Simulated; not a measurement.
# ZrB2 (P6/mmm): energy less the reference against strain, fitted and tested on a withheld row

System: ZrB2 (P6/mmm), 2 B and 1 Zr in the cell. From the study “ZrB2 (P6/mmm): modes against uniaxial strain along c”.

Method: DFT PBEsol, scalar-relativistic, plane waves, PAW; PAW set soft_1. Settings shared by all rows: cutoff 420 eV, 15×15×12 k-mesh. The PAW files were made for PBE; the program adapts parts of them to the functional of the run, but their partial waves stay those of PBE, an approximation that was not tested in this session. Only the zone centre was solved, so an instability at another wavevector cannot show here.

Stress is positive in compression; energies are extrapolated to zero smearing, and E0 is that at rest; the edges not held and the atoms are relaxed in each cell; all runs use 15×15×12 k points and Methfessel-Paxton smearing of 0.2 eV.

Results; the value marked ? is withheld:

```csv
strain (%),energy less the reference (meV/atom)
-4,21.33
-3,?
-2,5.22
-1,1.29
0,0.00
1,1.25
2,4.92
3,10.93
4,19.20
```

Q: Choose a law, fit it, and give the withheld energy less the reference (strain = -3 %).

**Law.** Counted from rest, the energy starts with the square of the strain, and a cubic term holds the first anharmonic part. In symbols, E = c2 x² + c3 x³, x in %, with energy less the reference in meV/atom.

**Fit.** Least squares on 7 rows gives c2 = 1.2664 and c3 = -0.016725.

```csv
strain (%),computed,fit,computed − fit
-4,21.33,21.333,-0.003
-2,5.22,5.199,0.021
-1,1.29,1.283,0.007
1,1.25,1.250,0.000
2,4.92,4.932,-0.012
3,10.93,10.946,-0.016
4,19.20,19.192,0.008
```

The cubic term is negative, so stretching costs less than compression of the same size.

**Prediction.** At strain = -3 % the law predicts 11.849 meV/atom. The computed value is 11.88 meV/atom, 0.031 above the prediction. The row lies between fitted rows, so this is an interpolation. The miss is 2.7 times the rms residual of the fit, 0.012.

Wall times in the study that this comes from, which may hold more runs than are used here (PBEsol, ZrB2, 3 atoms, k-mesh 15×15×12, cutoff 420 eV), all on 4 threads of AMD EPYC 9R14 (Zen 4), shared host:

| run | runs | wall time |
| --- | --- | --- |
| cell relaxation | 10 | 2.2 to 6.6 s each |
| DFPT phonons | 9 | 11 to 13 s each |

[Logs are printed without paths, hosts, clocks, repeated set-up lines and the standing remarks that a program may print on its own settings, such as how far it seeks lower states.]

[Hosts, paths, dates, database ids (printed as entryN), source tags and the programs' standing remarks are cut or masked in the printed files.]
